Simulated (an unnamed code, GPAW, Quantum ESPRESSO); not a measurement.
## Bands by layer and vacuum level of the (100) face of CsCl-type TiAl (slab Ti3Al2)

Wanted: the bands by layer, the work function or ionisation potential, and valence spectra of the (100) face of CsCl-type TiAl (slab Ti3Al2).

Method: DFT, PBEsol, plane-wave PAW, default files, scalar-relativistic, in the first sound run; inputs show where later runs differ, in the unnamed code, Quantum ESPRESSO 7.5 and GPAW 26.7.0.

This is a report of a sequence of runs, with most program output left out.

## Step 1: The starting structure

The cell holds 5 atoms: 3 Ti and 2 Al. Its edges and angles: a = 3.179 Å, b = 3.179 Å, c = 19.358 Å, α = 90.0°, β = 90.0°, γ = 90.0°. It derives from TiAl. How the cell was made: not stoichiometric; both faces alike. Regions: L1, 1 atom (1 Ti); L2, 1 atom (1 Al); L3, 1 atom (1 Ti); rest, 2 atoms (1 Al and 1 Ti). Vacuum lies along c.

## Step 2: Relaxation

Levels and vacuum steps follow bond lengths, so the atoms are relaxed first. 1 atoms are held to stand for the bulk.

File input.yaml:

```yaml
crystal:
  lattice:
    - [3.179064, 0.0, 0.0]
    - [0.0, 3.179064, 0.0]
    - [0.0, 0.0, 19.358128]
  atoms:
    - { symbol: Ti, position: [1.0, 1.0, 0.664223731] }
    - { symbol: Al, position: [0.5, 0.5, 0.582111865] }
    - { symbol: Ti, position: [1.0, 1.0, 0.5] }
    - { symbol: Al, position: [0.5, 0.5, 0.417888135] }
    - { symbol: Ti, position: [1.0, 1.0, 0.335776269] }
kpoints:
  mp_grid: { grid: [10, 10, 1] }
scf:
  occupations: { method: fermi_dirac, width: 0.05 }
  n_extra_bands: 8
hamiltonian:
  xc: pbesol
  pseudopotentials: { kind: paw }
output:
  forces: true
  write_potential: true
  volumetric_format: []
relax:
  f_tol: 0.03
  max_steps: 45
  constraints: [{ sites: [2] }]
```

Launch:

```sh
> dft run input.yaml --threads 8 --pin off --max-ram 14336MiB --backend cpu --events-out ev --progress --plain --runs-dir out
```

Elapsed: 6.8 s, on 8 threads of Arm Neoverse N1, shared host; peak memory 0.76 GiB.

Relaxation path:

```csv
step,energy less that of the first step (eV),largest force component (eV/Å)
1,0.0000,0.4161
2,-0.0311,0.2619
3,-0.0434,0.0195
4,-0.0434,0.0188
```

The run keeps the 16 symmetry operations that it works with, so distortions that break them were not tested.

The atoms that moved most (Å):

```csv
atom,dx,dy,dz,length
Ti5,0.000,0.000,0.107,0.107
Ti1,0.000,0.000,-0.107,0.107
Al4,0.000,0.000,0.012,0.012
Al2,0.000,0.000,-0.012,0.012
```

The relaxed structure:

```cif
data_structure
_symmetry_space_group_name_H-M 'P 1'
_symmetry_Int_Tables_number 1
_cell_length_a 3.1791
_cell_length_b 3.1791
_cell_length_c 19.3581
_cell_angle_alpha 90.000
_cell_angle_beta 90.000
_cell_angle_gamma 90.000
_cell_volume 195.64
loop_
_atom_site_label
_atom_site_type_symbol
_atom_site_fract_x
_atom_site_fract_y
_atom_site_fract_z
_atom_site_occupancy
Ti1 Ti 0.00000 0.00000 0.65872 1
Al2 Al 0.50000 0.50000 0.58149 1
Ti3 Ti 0.00000 0.00000 0.50000 1
Al4 Al 0.50000 0.50000 0.41851 1
Ti5 Ti 0.00000 0.00000 0.34128 1
```

This step gave:

* free energy: -8468.8240 eV
* energy at zero smearing: -8468.7847 eV
* smearing term TS: 0.07856 eV
* Fermi energy: 2.674 eV
* symmetry operations: 16
* work function, upper face: 4.073 eV
* work function, lower face: 4.073 eV

The relaxation ends 8.7 meV an atom lower, with a largest force component of 0.019 eV/Å on the free atoms.

## Step 3: Bands by layer

The main run: bands along the zone's path, each state's share in the top and middle regions, the DOS and the planar potential.

File input.yaml:

```yaml
crystal:
  lattice:
    - [3.179064, 0.0, 0.0]
    - [0.0, 3.179064, 0.0]
    - [0.0, 0.0, 19.358128]
  atoms:
    - { symbol: Ti, position: [1.0, 1.0, 0.658719645] }
    - { symbol: Al, position: [0.5, 0.5, 0.581489569] }
    - { symbol: Ti, position: [1.0, 1.0, 0.5] }
    - { symbol: Al, position: [0.5, 0.5, 0.418510431] }
    - { symbol: Ti, position: [1.0, 1.0, 0.341280355] }
kpoints:
  mp_grid: { grid: [12, 12, 1] }
scf:
  occupations: { method: fermi_dirac, width: 0.05 }
  n_extra_bands: 8
hamiltonian:
  xc: pbesol
  pseudopotentials: { kind: paw }
output:
  forces: true
  write_potential: true
  volumetric_format: []
  efg: { contact_densities: true }
  dos:
    projected: true
    de: 0.05
    e_range: [-30, 12]
    method: { smearing: { sigma: 0.15, scheme: gaussian } }
  eigenstates:
    kpoints:
      - [0.5, 0.5, 0.0]
      - [0.475, 0.475, 0.0]
      - [0.45, 0.45, 0.0]
      - [0.425, 0.425, 0.0]
      - [0.4, 0.4, 0.0]
      - [0.375, 0.375, 0.0]
      # [... 40 more points ...]
      - [0.5, 0.42857143, 0.0]
      - [0.5, 0.46428571, 0.0]
    e_range: [-8.0, 4.0]
    unfold:
      supercell_matrix: [[1, 0, 0], [0, 1, 0], [0, 0, 1]]
      layers:
        axis: 3
        edges: [0.134649, 0.438883, 0.438983, 0.561017, 0.561117, 0.865351]
```

Wall time 6.1 s (8 threads); peak memory 0.82 GiB; 42 s of CPU time.

This step gave:

* free energy: -8468.8198 eV
* energy at zero smearing: -8468.7805 eV
* smearing term TS: 0.07853 eV
* Fermi energy: 2.676 eV
* zero of energy: Fermi level
* share of occupied states in no projected shell: 0.0173 of the occupied states in the window
* DOS at the Fermi level: 9.494 states/eV/cell
* work function, upper face: 4.079 eV
* work function, lower face: 4.079 eV

A(k,E), total over k along the path and E. Zero: Fermi level.

Values in eV⁻¹, 12 rows by 16 columns, each cell a mean:
```
3.7 4.3 6.8 7.2 4.0 3.1 3.3 3.3 3.5 4.2 4.9 4.8 4.3 5.9 4.5 3.7
0.4 1.0 2.7 3.5 4.6 4.4 3.8 3.8 3.9 3.9 4.5 5.6 4.0 2.8 1.0 0.4
1.3 1.0 0.5 0.8 2.1 2.6 2.7 2.6 2.5 2.4 2.6 2.2 3.1 1.5 0.9 1.3
0.4 1.0 2.7 4.2 3.1 1.8 1.9 1.9 1.7 0.6 0.8 1.2 1.4 2.2 1.7 0.4
4.4 4.6 3.6 1.0 0.5 1.3 1.3 1.3 1.4 2.1 0.9 0.1 0.2 0.7 2.5 4.3
3.0 1.2 0.3 0.9 0.5 0.1 0.1 0.1 0.2 1.6 1.3 1.1 1.2 1.4 2.4 3.2
0.5 0.9 0.1 0.1 0.9 0.6 0.1 0.3 1.1 0.3 0.8 0.3 0.4 1.2 1.3 0.5
1.2 0.9 0.6 0.1 0.1 0.8 1.2 1.1 0.2 0.1 0.6 1.3 1.6 1.4 1.0 1.2
0.1 0.9 1.0 0.4 0.0 0.1 0.1 0.1 0.0 0.1 1.0 1.6 1.7 1.3 0.6 0.1
0.0 0.1 0.9 0.9 0.4 0.0 0.0 0.0 0.1 1.0 1.0 1.0 0.5 0.1 0.0 0.0
0.0 0.0 0.2 0.8 1.0 0.8 0.2 0.5 1.2 0.6 0.6 0.1 0.0 0.0 0.0 0.0
0.0 0.0 0.0 0.6 0.6 0.5 1.1 0.8 0.3 0.9 0.1 0.0 0.0 0.0 0.0 0.0
```
Columns: k along the path (Å⁻¹) from 0 to 3.37; rows upwards: E (eV) from -7.7 to 0.876.

A(k,E), top over k along the path and E. Zero: Fermi level.

Ten even steps from '0' (0.00 eV⁻¹) to '9' (4.14 eV⁻¹), each cell a mean:
```
334589754332112233345533455333
222223541123333212232223463222
000124456554444455555433320000
001111111122222211134453111100
111000000222222211221013200011
000002223222222222101220120000
000122342000000100001001113100
123433101110001121010000012321
553321000011111001200000000245
422100100000000000110000011234
110000010000000001101111101111
010000001000000010000000010110
001000000100000100000000101000
000100000001111000001011010000
000010000000000000000111100000
000001000000000000001110010000
000000100000000000010111000000
000000010000000000100000000000
000000011000000011000000000000
000000000100000100000000000000
000000000011111000000000000000
000000000000000000000000000000
```
Columns: k along the path (Å⁻¹) from 0 to 3.37; rows upwards: E (eV) from -7.7 to 0.876.

A(k,E), middle over k along the path and E. Zero: Fermi level.

Ten even steps from '_' (0.00 eV⁻¹) to '@' (2.71 eV⁻¹), each cell a mean:
```
==++**@@@@@@**==**==--..__....--**%%**==++++==----==**++++==
........--++%%**::..--******++==----**####****++==++--......
________..::::--==--::........::----::::::--::::----________
____......______..::::::--::::::..::--++++++++====::::..____
::::..__________................::::::::::..::==::____..::::
__________..--==++************==::..____::++==......________
________..--++**--............--..______::__..::::....______
....::--==++::__....__________..==..__::________..----::....
++++++**##==..________......______::::______________..--++++
++====::____::____________________..::..__________..::====++
....__________::__________________::::__..__........::......
__..____________::______________::____..__________::......__
____..____________::..______..::______..________::......____
==::__..____________..::::::..__________::..::::......__::==
..::--__..______________________________..::....::__::==::..
____..::__..____________________________::::::..::--::______
______....____________________________....------..__________
________::__________________________....::__________________
__________::__________________________::____________________
____________::____..__________..____::______________________
____________....______......______....______________________
______________::..______________..::________________________
```
Columns: k along the path (Å⁻¹) from 0 to 3.37; rows upwards: E (eV) from -7.7 to 0.876.

Peaks of A(k,E) at the labelled points: for each region the eleven nearest the zero at most, each over 6 % of that point's highest, and the highest may be left out; weight and spread sum the levels within three half widths or 0.3 eV, so near peaks share levels. Peaks of the spectral function, the first 40 of 66 rows:

```csv
point,weight on,E (eV),A (1/eV),weight near the peak,rms spread of levels (eV)
M,total,-4.5,4.021,1,0
M,total,-2.9,10.64,3,0.033
M,total,-2.42,9.16,3,0.071
M,total,-0.98,4.087,1,0
M,total,0.4,4.649,3,0.14
M,total,0.7,8.452,2,0
M,top,-4.5,0.605,0.147,0
M,top,-2.92,3.799,1.097,0.035
M,top,-2.42,3.406,1.138,0.072
M,top,-0.98,1.305,0.318,0
M,top,0.4,2.081,1.137,0.146
M,top,0.7,2.889,0.673,0
M,middle,-4.5,2.809,0.705,0
M,middle,-2.9,3.211,0.804,0.014
M,middle,-2.42,2.343,0.724,0.068
M,middle,-0.98,1.474,0.364,0
M,middle,0.42,0.492,0.724,0.088
M,middle,0.7,2.673,0.655,0
Γ,total,-7.18,3.978,1,0
Γ,total,-4.46,4.001,1,0
Γ,total,-2.36,4.059,1,0
Γ,total,-1.28,7.01,2,0.033
Γ,total,-0.8,4.526,1,0
Γ,total,-0.48,4.579,1,0
Γ,total,0.06,8.724,4,0.142
Γ,total,0.34,8.738,4,0.142
Γ,top,-7.18,1.695,0.426,0
Γ,top,-4.46,1.297,0.324,0
Γ,top,-2.36,1.686,0.418,0
Γ,top,-1.3,1.801,0.496,0.032
Γ,top,-0.8,2.142,0.497,0
Γ,top,-0.48,1.496,0.311,0
Γ,top,0.06,4.144,1.512,0.135
Γ,top,0.34,2.449,1.512,0.135
Γ,middle,-7.18,0.586,0.147,0
Γ,middle,-4.46,1.407,0.352,0
Γ,middle,-2.36,0.683,0.164,0
Γ,middle,-1.28,3.484,1.007,0.032
Γ,middle,-0.48,1.586,0.377,0
Γ,middle,0.34,3.833,0.963,0.025
```

The DOS has structure finer than the step of the table below, so its rows give means over 0.5 eV, whole bins alone (the curve runs from -10.5 to 0.625 eV). Peaks (eV: height): total -2.08: 4.39, -1.27: 4.88, -0.07: 10.8, 0.33: 9.42; Ti 3d -1.18: 3.20, -0.07: 8.70, 0.42: 8.07; Al 3p -3.88: 0.636, -2.77: 1.60, -1.98: 1.60, -1.27: 1.25; Ti 4s -6.97: 0.382, -1.98: 0.422, -1.07: 0.328, -0.07: 1.14; Al 3s -6.97: 0.513, -6.28: 0.642, -5.67: 0.721, -5.17: 0.710.

* holds the states left over by the projection beside any projected weight of its own. DOS against E, zero at the Fermi level; means over each step; values in states/eV/cell:

```csv
E (eV),total,Ti 3d,Al 3p,Ti 4s,Al 3s,Ti 4p*
-9.5,0,0,0,0,0,0
-9.0,0.0141,2.1e-5,6.3e-4,0.00857,0.00475,1.1e-4
-8.5,0.320,0.00149,0.0245,0.184,0.108,0.00298
-8.0,0.418,0.00573,0.0588,0.206,0.141,0.00556
-7.5,0.478,0.0125,0.0906,0.197,0.170,0.00830
-7.0,0.954,0.0370,0.175,0.306,0.415,0.0210
-6.5,0.986,0.0761,0.218,0.240,0.428,0.0239
-6.0,1.23,0.153,0.289,0.206,0.557,0.0311
-5.5,1.34,0.273,0.287,0.108,0.637,0.0333
-5.0,1.23,0.382,0.256,0.0521,0.514,0.0234
-4.5,0.970,0.288,0.321,0.130,0.220,0.0118
-4.0,1.15,0.273,0.495,0.220,0.149,0.0166
-3.5,1.15,0.265,0.572,0.220,0.0761,0.0199
-3.0,2.48,0.776,1.27,0.281,0.109,0.0473
-2.5,3.03,1.23,1.34,0.266,0.134,0.0543
-2.0,4.01,1.94,1.45,0.326,0.208,0.0789
-1.5,3.18,2.01,0.871,0.137,0.0665,0.0911
-1.0,4.18,2.94,0.785,0.274,0.0313,0.150
-0.5,3.90,3.17,0.318,0.256,0.0315,0.122
0.0,8.89,7.31,0.338,0.823,0.130,0.281
```

This run's widths, added to any smearing of the DOS itself: Gaussian 0.1 eV, Lorentzian 0.1 eV. Table of intensity by binding energy, zero at the Fermi level; values in % of the maximum within 13 eV:

```csv
binding energy (eV),21.2 eV,100 eV,1486.7 eV,2150 eV,5414.7 eV
-1.0,0.768,0.768,0.834,0.848,0.847
-0.5,2.13,2.13,2.21,2.23,2.19
0.0,57.3,57.7,59.1,59.9,60.9
0.5,41.8,40.9,39.3,37.3,31.5
1.0,44.0,43.8,44.6,43.2,38.0
1.5,29.1,29.1,31.3,30.5,25.6
2.0,30.3,31.0,47.4,52.5,60.1
2.5,17.9,18.5,31.1,34.9,40.8
3.0,12.8,13.6,28.1,33.0,41.6
3.5,4.83,5.25,15.6,19.9,28.9
4.0,4.93,5.34,19.1,25.0,36.7
4.5,4.60,4.81,17.2,22.4,31.7
5.0,5.79,6.02,26.5,34.8,47.8
5.5,4.50,4.98,32.6,44.1,63.4
6.0,2.99,3.54,30.9,42.9,64.5
6.5,1.71,2.15,24.2,34.2,53.2
7.0,1.34,1.87,29.3,42.0,67.6
7.5,0.564,0.793,13.0,18.8,31.1
8.0,0.383,0.555,10.9,16.0,27.1
8.5,0.303,0.446,10.6,15.7,27.2
9.0,0.0660,0.0781,0.850,1.23,2.05
9.5,0.0464,0.0512,0.319,0.445,0.705
10.0,0.0382,0.0413,0.206,0.281,0.433
```

Maxima picked by a test of local sharpness, so broad peaks and shoulders can be missing; peaks within 0.45 eV of a curve's cut are left out. Valence peaks, by row, the first 40 of 51 rows:

```csv
photon energy (eV),binding energy (eV),height (% of the maximum within 13 eV),main shell,its share (%)
21.2,5.2,6.809,Ti 3d,88.12
21.2,4.8,6.15,Ti 3d,91.1
21.2,3.9,5.35,Ti 3d,90.14
21.2,2.75,16.8,Ti 3d,94.94
21.2,2.05,30.41,Ti 3d,96.63
21.2,1.15,45.83,Ti 3d,98.6
21.2,0.15,100,Ti 3d,99.27
100,5.2,7.213,Ti 3d,78.33
100,4.8,6.36,Ti 3d,82.84
100,3.9,5.813,Ti 3d,79.31
100,2.75,17.43,Ti 3d,87.07
100,2.05,31.22,Ti 3d,91.77
100,1.15,45.73,Ti 3d,96.46
100,0.15,100,Ti 3d,98.68
1487,8.2,14.16,Al 3s,48.64
1487,7.7,15.68,Al 3s,52.95
1487,6.9,31.65,Al 3s,64.19
1487,6.25,35.36,Al 3s,70.37
1487,5.65,36.48,Al 3s,77.22
1487,5.25,36.29,Al 3s,76.52
1487,4.8,24.8,Al 3s,70.8
1487,3.9,20.51,Al 3s,35.28
1487,2.8,31.78,Ti 3d,35.89
1487,2.05,48.44,Ti 3d,43.2
1487,1.15,48.12,Ti 3d,66.86
1487,0.15,100,Ti 3d,70.25
2150,8.2,20.88,Ti 4s,51.72
2150,7.7,22.85,Al 3s,51.14
2150,6.9,45.3,Al 3s,63.14
2150,6.25,49.53,Al 3s,70.74
2150,5.65,49.8,Al 3s,79.64
2150,5.25,48.25,Al 3s,81.01
2150,4.8,32.14,Al 3s,76.89
2150,3.9,26.72,Ti 4s,41.12
2150,2.8,36.07,Ti 4s,34.88
2150,2.05,53.89,Ti 3d,30.71
2150,1.15,47.04,Ti 3d,54.07
2150,0.1,100,Ti 3d,54.01
5415,8.2,35.76,Ti 4s,59.6
5415,7.7,38.25,Ti 4s,54.2
```

From the Fermi level. Planar mean, electrostatic potential against z:

```csv
z (Å),"planar mean, electrostatic potential (eV)"
0.0,4.08
0.5,4.08
1.0,4.08
1.5,4.08
2.0,4.08
2.5,4.07
3.0,4.06
3.5,4.02
4.0,3.91
4.5,3.60
5.0,2.80
5.5,0.789
6.0,-4.57
6.5,-8.68
7.0,-8.03
7.5,-5.56
8.0,-4.36
8.5,-4.70
9.0,-5.98
9.5,-8.74
10.0,-8.21
10.5,-5.32
11.0,-4.48
11.5,-4.59
12.0,-6.13
12.5,-8.63
13.0,-8.04
13.5,-2.71
14.0,1.56
14.5,3.11
15.0,3.72
15.5,3.95
16.0,4.04
16.5,4.06
17.0,4.07
17.5,4.08
18.0,4.08
18.5,4.08
19.0,4.08
```

The intensity has structure finer than the step of the table below, so its rows give means over 1 eV, whole bins alone (the curve runs from -10.5 to 1.43 eV). Peaks (eV: height): Ti L-alpha -0.3: 99.3; Al K-beta -2.3: 100.0; Al K-beta, E along x -2.8: 100.0; Al K-beta, E along y -2.8: 100.0; Al K-beta, E along z -2.1: 136.

Shapes are the site's partial DOS without matrix elements, which overweights lines from ligand s bands. The intensity by emission energy less the core level's binding energy, zero at the Fermi level; means over each step; values in % of the unpolarised maximum:

```csv
emission energy less the core level's binding energy (eV),Ti L-alpha,Al K-beta,"Al K-beta, E along x","Al K-beta, E along y","Al K-beta, E along z","Al L2,3"
-9,0.190,1.74,1.79,1.79,1.63,4.45
-8,0.434,5.94,6.80,6.80,4.23,23.2
-7,1.39,13.6,16.1,16.1,8.52,55.4
-6,4.50,21.8,26.4,26.4,12.7,88.7
-5,8.54,24.8,28.0,28.0,18.6,75.6
-4,8.16,40.4,38.7,38.7,43.9,23.2
-3,20.1,82.0,85.2,85.2,75.6,16.4
-2,43.8,91.2,74.5,74.5,124,24.9
-1,67.8,55.0,39.2,39.2,86.5,6.57
0,65.3,17.4,11.2,11.2,29.0,8.02
```

Sums over each group's atoms; left-over states aren't shared out by site. Site centres, by row:

```csv
group,element,shell,occupied states,centre of occupied part (eV),centre up to the window's top (eV)
layer 1,Ti,4s,0.714,-3.191,-2.559
layer 1,Ti,3d,2.899,-1.243,-0.6131
layer 2,Al,3s,1.021,-5.278,-5.152
layer 2,Al,3p,2.25,-2.924,-2.678
layer 3,Ti,4s,0.613,-5.286,-4.93
layer 3,Ti,3d,3.096,-1.795,-1.006
other layers,Al,3s,1.021,-5.278,-5.152
other layers,Al,3p,2.25,-2.924,-2.678
other layers,Ti,4s,0.714,-3.191,-2.559
other layers,Ti,3d,2.899,-1.243,-0.6131
```

Shapes are the site's partial DOS without matrix elements, which overweights lines from ligand s bands. Emission peaks, by row:

```csv
line,energy (eV),height (%)
Ti L-alpha,-5,9.112
Ti L-alpha,-0.25,100
Al K-beta,-2.3,100
"Al K-beta, E along x",-5.65,28.04
"Al K-beta, E along x",-2.75,100.1
"Al K-beta, E along y",-5.65,28.04
"Al K-beta, E along y",-2.75,100.1
"Al K-beta, E along z",-2.05,136.7
"Al L2,3",-6.8,68.6
"Al L2,3",-5.5,100
"Al L2,3",-2.15,32.95
"Al L2,3",-0.15,14.2
```

The spectra weight each projected shell by its atomic cross section (Dirac–Hartree–Slater) and angular factor, for unpolarised light with the analyser at 60° from the beam. Broadening, on top of any smearing of the DOS itself: a Gaussian of 0.1 eV and a Lorentzian of 0.1 eV plus 0 times the binding energy (full widths), Fermi edge at 20 K. Each atom is damped by exp[−depth/(λ cos θ)], θ = 30° from the normal, λ from the universal curve. Curves are cut 10 eV under the photon energy, above any shell that the free atom's threshold puts out of reach, or at the lower edge of the window: 10.5 eV at 21.2 eV, 10.5 eV at 100 eV, 10.5 eV at 1486.7 eV, 10.5 eV at 2150 eV and 10.5 eV at 5414.7 eV. A star in tables and legends marks shells that hold the states left over by the projection (1.7 % of the filled ones), a stand-in for orbitals that the files don't project on. Dipole terms alone, which is rough above 3 keV; no background, satellites or final-state effects.

How the area divides among the shells (%):

```csv
shell,21.2 eV,100 eV,1486.7 eV,2150 eV,5414.7 eV
Ti 4s,0.8,1.1,21.9,28.9,44.6
Ti 3d,96.4,92.3,35.8,23.9,6.2
Al 3s,1.4,2.5,33.3,39.5,45.4
Al 3p,1.3,4.0,7.9,6.6,3.1
```

(Part 1 of 3 ends here.)

[Logs are printed without paths, hosts, clocks, repeated set-up lines and the standing remarks that a program may print on its own settings, such as how far it seeks lower states.]

[Hosts, paths, dates, database ids (printed as entryN), source tags and the programs' standing remarks are cut or masked in the printed files.]

[Maps of the electrostatic potential energy from the unnamed code leave out the sawtooth potential of an applied field or a dipole correction, so their vacuum need not be flat; work functions include it.]
